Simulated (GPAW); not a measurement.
**Angle-resolved view of monolayer T-ZrS2, strain +3 %**

How far below the vacuum do the levels of monolayer T-ZrS2, strain +3 % lie, and where along the normal do they sit?

Calculated with GPAW 26.7.0; DFT, PBEsol, PAW datasets of GPAW, plane waves, scalar-relativistic.

## Step 1: The structure

The cell holds 3 atoms: 2 S and 1 Zr. Cell: a = 3.739 Å, b = 3.739 Å, c = 17.916 Å, α = 90.0°, β = 90.0°, γ = 120.0°. It derives from ZrS2. How the cell was made: sheets cut from a layered crystal; 1 sheet; biaxial strain (%): 3. Regions: L1, 1 atom (1 S); L2, 1 atom (1 Zr); L3, 1 atom (1 S). Vacuum lies along c.

Coordinates:

```cif
data_structure
_symmetry_space_group_name_H-M 'P 1'
_symmetry_Int_Tables_number 1
_cell_length_a 3.7389
_cell_length_b 3.7389
_cell_length_c 17.9156
_cell_angle_alpha 90.000
_cell_angle_beta 90.000
_cell_angle_gamma 120.000
_cell_volume 216.90
loop_
_atom_site_label
_atom_site_type_symbol
_atom_site_fract_x
_atom_site_fract_y
_atom_site_fract_z
_atom_site_occupancy
S1 S 0.33333 0.66667 0.58137 1
Zr2 Zr 0.00000 0.00000 0.50000 1
S3 S 0.66667 0.33333 0.41863 1
```

## Step 2: Relaxation

The cut or typed positions aren't at rest, and spectra shift with geometry, so the relaxation comes first.

run.py

```python
import json
import numpy as np
from ase import Atoms
from ase.parallel import paropen
from gpaw import GPAW, PW, FermiDirac, Mixer, MixerDif, setup_paths
from ase.constraints import FixAtoms
from ase.optimize import BFGS

setup_paths.insert(0, '.')
atoms = Atoms(['S', 'Zr', 'S'],
              cell=[[3.738899, 0.0, 0.0], [-1.86945, 3.237982, 0.0], [0.0, 0.0, 17.91564]],
              scaled_positions=[[0.333333, 0.666667, 0.581371], [0.0, 0.0, 0.5], [0.666667, 0.333333, 0.418629]],
              pbc=(True, True, True))
params = dict(mode=PW(420),
              xc='PBEsol',
              kpts={'size': (6, 6, 1), 'gamma': True},
              occupations=FermiDirac(0.02),
              nbands=-8,
              maxiter=200,
              txt='gs.txt',
              mixer=Mixer(0.05, 8, 80))
atoms.calc = calc = GPAW(**params)
opt = BFGS(atoms, trajectory='relax.traj', logfile='relax.log')
done = opt.run(fmax=0.03, steps=45)
atoms.get_potential_energy()
ef = calc.get_fermi_level()
nk, ns = len(calc.get_ibz_k_points()), calc.get_number_of_spins()
out = dict(free=atoms.get_potential_energy(force_consistent=True), ef=ef, nel=calc.get_number_of_electrons(), cell=atoms.cell[:], frac=atoms.get_scaled_positions(wrap=False),
           eig=[[calc.get_eigenvalues(k, s) for k in range(nk)] for s in range(ns)], forces=atoms.get_forces(apply_constraint=False), done=bool(done))
out['v'] = calc.get_electrostatic_potential().mean(axis=(0, 1))
with paropen('out.json', 'w') as f:
    json.dump(out, f, default=lambda a: a.tolist())
```

Command:

```console
$ gpaw-setup -f PBEsol S > setup.log
$ gpaw-setup -f PBEsol Zr > setup.log
$ OMP_NUM_THREADS=1 mpirun -n 2 gpaw python run.py > run.log
```

Numbers of over 12 decimals in the logs are rounded to 6 here.

What it wrote:

```text
__  _  _
 | _ |_)|_||  |
 |__||  | ||/\| - 26.7.0

units:  Angstrom and eV
cores:  2
OpenMP: True

Versions:

Paths:
        _gpaw.cpython-312-x86_64-linux-gnu.so

Git-hashes:

OMP_NUM_THREADS: 1

Environment variables:
  GPAW_CPUPY:          False
  GPAW_DEBUG:          False
  GPAW_MPI_BACKEND:    cgpaw
  GPAW_MPI_OPTIONS:    None
  GPAW_NO_C_EXTENSION: False
  GPAW_NO_GPU_MPI:     False
  GPAW_TRACE:          False
  GPAW_USE_GPUS:       False

Input parameters:
  mode=PW(ecut=420.0),
  kpts=MonkhorstPack(size=(6, 6, 1), gamma=True),
  maxiter=200,
  mixer=Pulay(name='pulay', nmaxold=8, beta=0.05, weight=80, sigma=0.015, g_ss=None),
  nbands=-8,
  occupations=Occupations(name='fermi-dirac', width=0.02, fixmagmom=False),
  xc=XC(name='PBEsol')

Diagonalizing LCAO Hamiltonian
Converting LCAO to pw mode

        S

       Zr
            S

Atoms  # Å, Bohr magnetons
|   | symbol |         x |        y |         z |    initial magnetic moments |
|---|--------|-----------|----------|-----------|-----------------------------|
| 0 |      S | -0.000002 | 2.158656 | 10.415634 | ( 0.0000,  0.0000,  0.0000) |
| 1 |     Zr |  0.000000 | 0.000000 |  8.957820 | ( 0.0000,  0.0000,  0.0000) |
| 2 |      S |  1.869451 | 1.079326 |  7.500006 | ( 0.0000,  0.0000,  0.0000) |

Unit cell  # Å
| periodic |         x |        y |         z |   lengths |     angles |
|----------|-----------|----------|-----------|-----------|------------|
|      yes |  3.738899 | 0.000000 |  0.000000 |  3.738899 |  90.000000 |
|      yes | -1.869450 | 3.237982 |  0.000000 |  3.738900 |  90.000000 |
|      yes |  0.000000 | 0.000000 | 17.915640 | 17.915640 | 120.000003 |

Number of symmetries: 2
Symmetry operations  # r_c * U_cc + t_c -> r_c
|   | kind |            matrix            |
|---|------|------------------------------|
| 0 |  E   |  1, 0, 0,  0, 1, 0,  0, 0, 1 |
| 1 |  i   | -1, 0, 0,  0,-1, 0,  0, 0,-1 |

BZ-sampling:
  Number of BZ points: 36
  Number of IBZ points: 20

  Monkhorst-Pack size: [6, 6, 1]
  Monkhorst-Pack shift: [0.083333, 0.083333, 0.0]

K-points  # in reciprocal-cell coordinates
|     |                                coordinates |     weight |
|-----|--------------------------------------------|------------|
|   0 | (  0.00000000,   0.00000000,   0.00000000) | 0.02777778 |
|   1 | (  0.00000000,   0.16666667,   0.00000000) | 0.05555556 |
|   2 | (  0.00000000,   0.33333333,   0.00000000) | 0.05555556 |
|   3 | (  0.00000000,   0.50000000,   0.00000000) | 0.02777778 |
|   4 | (  0.16666667,  -0.33333333,   0.00000000) | 0.05555556 |
|   5 | (  0.16666667,  -0.16666667,   0.00000000) | 0.05555556 |
|   6 | (  0.16666667,   0.00000000,   0.00000000) | 0.05555556 |
|   7 | (  0.16666667,   0.16666667,   0.00000000) | 0.05555556 |
|   8 | (  0.16666667,   0.33333333,   0.00000000) | 0.05555556 |
|   9 | (  0.16666667,   0.50000000,   0.00000000) | 0.05555556 |
| ... |                                            |            |
|  19 | (  0.50000000,   0.50000000,   0.00000000) | 0.02777778 |

Plane wave coefficients: 4259
Cutoff: 420.0 eV

Spin-components: 1 (collinear spins)
Bands:           20
Projectors:      16
Spin-degeneracy: 2
Datatype:        complex128

  Storage: CPU
  Wave functions: 27_257_600 bytes (13_628_800 per core)
  Projectors: 31_346_240 bytes (15_673_120 per core)

Parallelization:
  kpt:    2
  domain: 1
  band:   1

Density:
  Valence electrons: 24.0
  Components: 1
  Grid points: [18 18 90]
  Charge: 0.0  # |e|

Potential:
  Grid points: [18 18 90]

species:
  S:
    name:    Sulfur
    Z:       16.0
    valence: 6
    core:    10
    charge:  0.0  # [|e|]
    compensation charges:
      type: gauss
      rc: 0.24  # [Å]
      lmax: 2
    cutoffs:
      filter: 1.77  # [Å]
      core: 1.66  # [Å]
    projectors
    | kind |    occ | energy [eV] | rcut [Å] |
    |------|--------|-------------|----------|
    |   3s |  2.000 |     -17.192 |    0.974 |
    |   3p |  4.000 |      -6.978 |    0.979 |
    |    s |        |      10.020 |    0.974 |
    |    p |        |      20.234 |    0.979 |
    |    d |        |       0.000 |    0.900 |

    Using partial waves for S as LCAO basis

  Zr:
    name:    Zirconium
    Z:       40.0
    valence: 12
    core:    28
    charge:  0.0  # [|e|]
    compensation charges:
      type: gauss
      rc: 0.40  # [Å]
      lmax: 2
    cutoffs:
      filter: 2.39  # [Å]
      core: 1.59  # [Å]
    projectors
    | kind |    occ | energy [eV] | rcut [Å] |
    |------|--------|-------------|----------|
    |   4s |  2.000 |     -54.429 |    1.323 |
    |   5s |  2.000 |      -4.463 |    1.323 |
    |   4p |  6.000 |     -32.434 |    1.334 |
    |   5p |  0.000 |      -1.454 |    1.334 |
    |   4d |  2.000 |      -3.613 |    1.244 |
    |    d |        |      23.598 |    1.244 |

    Using partial waves for Zr as LCAO basis

Reference energy: -119518.249540  # eV

eigensolver:
  PPCG
  Converge bands: occupied
  niter=2

density mixing:
  Pulay-Mixer
  Linear mixing parameters: 0.05
  Old densities: 8
  Fourier metric: weight=80, sigma=0.015

occupation numbers:
  Fermi-Dirac:
    width: 0.0200  # eV

poisson solver:
  ecut: 3360.0  # eV

xc functional:
  name: PBEsol with 2 nearest neighbor stencil

Initialization done in: 2.663 s

convergence criteria:
- Maximum [total energy] change in last 3 cyles: 0.0005 eV / valence electron
- Maximum integral of absolute [dens]ity change: 0.0001 electrons / valence electron
- Maximum integral of absolute [eigenst]ate change: 4e-08 eV^2 / valence electron
maximum number of iterations: 200

SCF iterations
|iter     |     time |      energy | eigst |  dens |
|---------|----------|-------------|-------|-------|
|iter:   1|          |  -21.994859 | +0.31 |       |
|iter:   2|          |  -21.825893 | -1.35 | -1.03 |
|iter:   3|          |  -21.281272 | -1.26 | -1.08 |
|iter:   4|          |  -21.240035 | -2.31 | -1.36 |
|iter:   5|          |  -21.211728 | -2.08 | -1.45 |
|iter:   6|          |  -21.235620 | -2.33 | -1.71 |
|iter:   7|          |  -21.209797 | -2.54 | -1.88 |
|iter:   8|          |  -21.209967 | -4.04 | -2.73 |
|iter:   9|          |  -21.209652c| -3.99 | -2.80 |
|iter:  10|          |  -21.209635c| -5.27 | -3.23 |
|iter:  11|          |  -21.209630c| -5.69 | -3.48 |
|iter:  12|          |  -21.209629c| -6.41 | -3.96 |
|iter:  13|          |  -21.209629c| -7.50c| -4.47c|

Converged in 13 steps
SCF loop duration: 15.907 s (1.224 s/step)
Energy contributions relative to reference atoms: (reference = -119518.249540)

Energy contributions:
  Kinetic:           9.375978
  Coulomb:         -14.482392
  Zero:              0.280711
  External:          0.000000
  Xc:              -16.383926
  Entropy:          -0.000000
  Spinorbit:         0.000000
  ----------------------------
  Free energy:     -21.209629
  Extrapolated:    -21.209629

dipole moment: (-6.835538, -11.839504, 0.000005)  # |e|*Ang

Fermi level: -2.441
Eigenvalues  # (at kpt = [0.000, 0.000, 0.000])
| band index |      eig [eV] | occ [0-2] |
|------------|---------------|-----------|
|          0 |       -51.862 |     2.000 |
|        ... |               |           |
|          4 |       -15.122 |     2.000 |
|          5 |       -14.039 |     2.000 |
|          6 |        -6.464 |     2.000 |
|          7 |        -5.451 |     2.000 |
|          8 |        -5.451 |     2.000 |
|          9 |        -3.646 |     2.000 |
|         10 |        -2.948 |     2.000 |
|         11 |        -2.948 |     2.000 |
|         12 |        -1.327 |     0.000 |
|         13 |        -1.327 |     0.000 |
|         14 |        -0.413 |     0.000 |
|         15 |         2.133 |     0.000 |
|         16 |         2.133 |     0.000 |
|         17 |         2.519 |     0.000 |
|         18 |         3.064 |     0.000 |
|         19 |         3.703 |     0.000 |

Gap: 1.176 eV
Transition (v -> c):
  (s=0, k=0, n=11, [0.00, 0.00, 0.00]) -> (s=0, k=19, n=12, [0.50, 0.50, 0.00])
Direct/indirect transitions are different
Direct gap: 1.621 eV
Transition at: (s=0, k=0, n=11, [0.00, 0.00, 0.00])

Forces  # eV/Ang
|        x |        y |        z |
|----------|----------|----------|
|  0.00001 |  0.00001 | -0.64681 |  # S    0
|  0.00000 |  0.00000 |  0.00000 |  # Zr   1
| -0.00001 | -0.00001 |  0.64681 |  # S    2

Force computation time: 0.114  # s

        S

       Zr
            S

Atoms  # Å, Bohr magnetons
|   | symbol |         x |        y |         z |    initial magnetic moments |
|---|--------|-----------|----------|-----------|-----------------------------|
| 0 |      S | -0.000002 | 2.158656 | 10.406393 | ( 0.0000,  0.0000,  0.0000) |
| 1 |     Zr |  0.000000 | 0.000000 |  8.957820 | ( 0.0000,  0.0000,  0.0000) |
| 2 |      S |  1.869451 | 1.079326 |  7.509247 | ( 0.0000,  0.0000,  0.0000) |

Unit cell  # Å
| periodic |         x |        y |         z |   lengths |     angles |
|----------|-----------|----------|-----------|-----------|------------|
|      yes |  3.738899 | 0.000000 |  0.000000 |  3.738899 |  90.000000 |
|      yes | -1.869450 | 3.237982 |  0.000000 |  3.738900 |  90.000000 |
|      yes |  0.000000 | 0.000000 | 17.915640 | 17.915640 | 120.000003 |

Initialization done in: 0.328 s

convergence criteria:
- Maximum [total energy] change in last 3 cyles: 0.0005 eV / valence electron
- Maximum integral of absolute [dens]ity change: 0.0001 electrons / valence electron
- Maximum integral of absolute [eigenst]ate change: 4e-08 eV^2 / valence electron
maximum number of iterations: 200

SCF iterations
|iter     |     time |      energy | eigst |  dens |
|---------|----------|-------------|-------|-------|
|iter:   1|          |  -21.225187 | -3.01 |       |
|iter:   2|          |  -21.224218 | -4.66 | -2.49 |
|iter:   3|          |  -21.221699c| -3.27 | -2.57 |
|iter:   4|          |  -21.221392c| -4.90 | -2.90 |
|iter:   5|          |  -21.220937c| -4.54 | -3.16 |
|iter:   6|          |  -21.220825c| -4.74 | -3.13 |
|iter:   7|          |  -21.220809c| -5.92 | -3.44 |
|iter:   8|          |  -21.220806c| -6.11 | -3.64 |
|iter:   9|          |  -21.220805c| -7.22 | -4.31c|
|iter:  10|          |  -21.220805c| -7.90c| -4.39c|

Converged in 10 steps
SCF loop duration: 12.785 s (1.278 s/step)
Energy contributions relative to reference atoms: (reference = -119518.249540)

Energy contributions:
  Kinetic:          10.081978
  Coulomb:         -15.046138
  Zero:              0.277448
  External:          0.000000
  Xc:              -16.534094
  Entropy:          -0.000000
  Spinorbit:         0.000000
  ----------------------------
  Free energy:     -21.220805
  Extrapolated:    -21.220805

dipole moment: (-6.835359, -11.839195, -0.000026)  # |e|*Ang

Fermi level: -2.301
Eigenvalues  # (at kpt = [0.000, 0.000, 0.000])
| band index |      eig [eV] | occ [0-2] |
|------------|---------------|-----------|
|          0 |       -51.847 |     2.000 |
|        ... |               |           |
|          4 |       -15.140 |     2.000 |
|          5 |       -14.036 |     2.000 |
|          6 |        -6.469 |     2.000 |
|          7 |        -5.487 |     2.000 |
|          8 |        -5.487 |     2.000 |
|          9 |        -3.639 |     2.000 |
|         10 |        -2.954 |     2.000 |
|         11 |        -2.954 |     2.000 |
|         12 |        -1.330 |     0.000 |
|         13 |        -1.330 |     0.000 |
|         14 |        -0.383 |     0.000 |
|         15 |         2.177 |     0.000 |
|         16 |         2.177 |     0.000 |
|         17 |         2.535 |     0.000 |
|         18 |         3.064 |     0.000 |
|         19 |         3.396 |     0.000 |

Gap: 1.203 eV
Transition (v -> c):
  (s=0, k=0, n=11, [0.00, 0.00, 0.00]) -> (s=0, k=19, n=12, [0.50, 0.50, 0.00])
Direct/indirect transitions are different
Direct gap: 1.624 eV
Transition at: (s=0, k=0, n=11, [0.00, 0.00, 0.00])

Forces  # eV/Ang
|        x |        y |        z |
|----------|----------|----------|
|  0.00001 |  0.00001 | -0.55460 |  # S    0
|  0.00000 |  0.00000 |  0.00000 |  # Zr   1
| -0.00001 | -0.00001 |  0.55460 |  # S    2

Force computation time: 0.095  # s

        S

       Zr
            S

Atoms  # Å, Bohr magnetons
|   | symbol |         x |        y |         z |    initial magnetic moments |
|---|--------|-----------|----------|-----------|-----------------------------|
| 0 |      S | -0.000001 | 2.158657 | 10.350823 | ( 0.0000,  0.0000,  0.0000) |
| 1 |     Zr |  0.000000 | 0.000000 |  8.957820 | ( 0.0000,  0.0000,  0.0000) |
| 2 |      S |  1.869450 | 1.079325 |  7.564817 | ( 0.0000,  0.0000,  0.0000) |

Unit cell  # Å
| periodic |         x |        y |         z |   lengths |     angles |
|----------|-----------|----------|-----------|-----------|------------|
|      yes |  3.738899 | 0.000000 |  0.000000 |  3.738899 |  90.000000 |
|      yes | -1.869450 | 3.237982 |  0.000000 |  3.738900 |  90.000000 |
|      yes |  0.000000 | 0.000000 | 17.915640 | 17.915640 | 120.000003 |

Initialization done in: 0.265 s

convergence criteria:
- Maximum [total energy] change in last 3 cyles: 0.0005 eV / valence electron
- Maximum integral of absolute [dens]ity change: 0.0001 electrons / valence electron
- Maximum integral of absolute [eigenst]ate change: 4e-08 eV^2 / valence electron
maximum number of iterations: 200

SCF iterations
|iter     |     time |      energy | eigst |  dens |
|---------|----------|-------------|-------|-------|
|iter:   1|          |  -21.404145 | -1.47 |       |
|iter:   2|          |  -21.370585 | -3.01 | -1.72 |
|iter:   3|          |  -21.279841 | -1.66 | -1.80 |
|iter:   4|          |  -21.272705 | -3.48 | -2.15 |
|iter:   5|          |  -21.256560 | -3.06 | -2.35 |
|iter:   6|          |  -21.252171 | -3.47 | -2.39 |
|iter:   7|          |  -21.252198c| -4.51 | -2.89 |
|iter:   8|          |  -21.252055c| -4.93 | -2.87 |
|iter:   9|          |  -21.252046c| -5.33 | -3.38 |
|iter:  10|          |  -21.252045c| -6.46 | -3.68 |
|iter:  11|          |  -21.252044c| -6.68 | -4.18c|
|iter:  12|          |  -21.252044c| -7.68c| -4.43c|

Converged in 12 steps
SCF loop duration: 14.136 s (1.178 s/step)
Energy contributions relative to reference atoms: (reference = -119518.249540)

Energy contributions:
  Kinetic:          14.481253
  Coulomb:         -18.552926
  Zero:              0.267605
  External:          0.000000
  Xc:              -17.447976
  Entropy:          -0.000000
  Spinorbit:         0.000000
  ----------------------------
  Free energy:     -21.252044
  Extrapolated:    -21.252044

dipole moment: (-6.834067, -11.836956, -0.000220)  # |e|*Ang

Fermi level: -2.048
Eigenvalues  # (at kpt = [0.000, 0.000, 0.000])
| band index |      eig [eV] | occ [0-2] |
|------------|---------------|-----------|
|          0 |       -51.749 |     2.000 |
|        ... |               |           |
|          4 |       -15.255 |     2.000 |
|          5 |       -14.011 |     2.000 |
|          6 |        -6.501 |     2.000 |
|          7 |        -5.708 |     2.000 |
|          8 |        -5.708 |     2.000 |
|          9 |        -3.602 |     2.000 |
|         10 |        -2.985 |     2.000 |
|         11 |        -2.985 |     2.000 |
|         12 |        -1.345 |     0.000 |
|         13 |        -1.345 |     0.000 |
|         14 |        -0.193 |     0.000 |
|         15 |         2.451 |     0.000 |
|         16 |         2.451 |     0.000 |
|         17 |         2.618 |     0.000 |
|         18 |         3.082 |     0.000 |
|         19 |         3.744 |     0.000 |

Gap: 1.367 eV
Transition (v -> c):
  (s=0, k=0, n=11, [0.00, 0.00, 0.00]) -> (s=0, k=19, n=12, [0.50, 0.50, 0.00])
Direct/indirect transitions are different
Direct gap: 1.640 eV
Transition at: (s=0, k=0, n=11, [0.00, 0.00, 0.00])

Forces  # eV/Ang
|        x |        y |        z |
|----------|----------|----------|
|  0.00000 | -0.00000 |  0.00490 |  # S    0
|  0.00000 |  0.00000 |  0.00000 |  # Zr   1
| -0.00000 |  0.00000 | -0.00490 |  # S    2

Force computation time: 0.108  # s
```

It took 49 s on 2 MPI ranks of Intel Xeon at 2.80GHz (Skylake/Cascade Lake), shared host.

Relaxation path:

```tsv
step	energy less that of the first step (eV)	largest force (eV/Å)
1	0.0000	0.6468
2	-0.0112	0.5546
3	-0.0424	0.0049
```

The atoms that moved most (Å):

```tsv
atom	dx	dy	dz	length
S3	0.000	0.000	0.065	0.065
S1	0.000	0.000	-0.065	0.065
```

Final coordinates:

```xyz
3
Lattice="3.7389 0.0000 0.0000 -1.8695 3.2380 0.0000 0.0000 0.0000 17.9156" Properties=species:S:1:pos:R:3
S     0.0000    2.1587   10.3508
Zr    0.0000    0.0000    8.9578
S     1.8695    1.0793    7.5648
```

This step gave:

```
free energy                                                         : -21.25 eV
Fermi energy                                                        : -2.048 eV
gap on the k-mesh                                                   : 1.367 eV
ionisation potential, upper face                                    : 6.563 eV
upper vacuum level less the lowest empty level (Kohn–Sham affinity) : 5.195 eV
ionisation potential, lower face                                    : 6.563 eV
```

The relaxation ends 14 meV an atom lower, with a reported largest force of 0.0049 eV/Å.

(Continued in part 2 of 3.)

[Logs are printed without paths, hosts, clocks, repeated set-up lines and the standing remarks that a program may print on its own settings, such as how far it seeks lower states.]

[Hosts, paths, dates, database ids (printed as entryN), source tags and the programs' standing remarks are cut or masked in the printed files.]

[Maps of the electrostatic potential energy from the unnamed code leave out the sawtooth potential of an applied field or a dipole correction, so their vacuum need not be flat; work functions include it.]
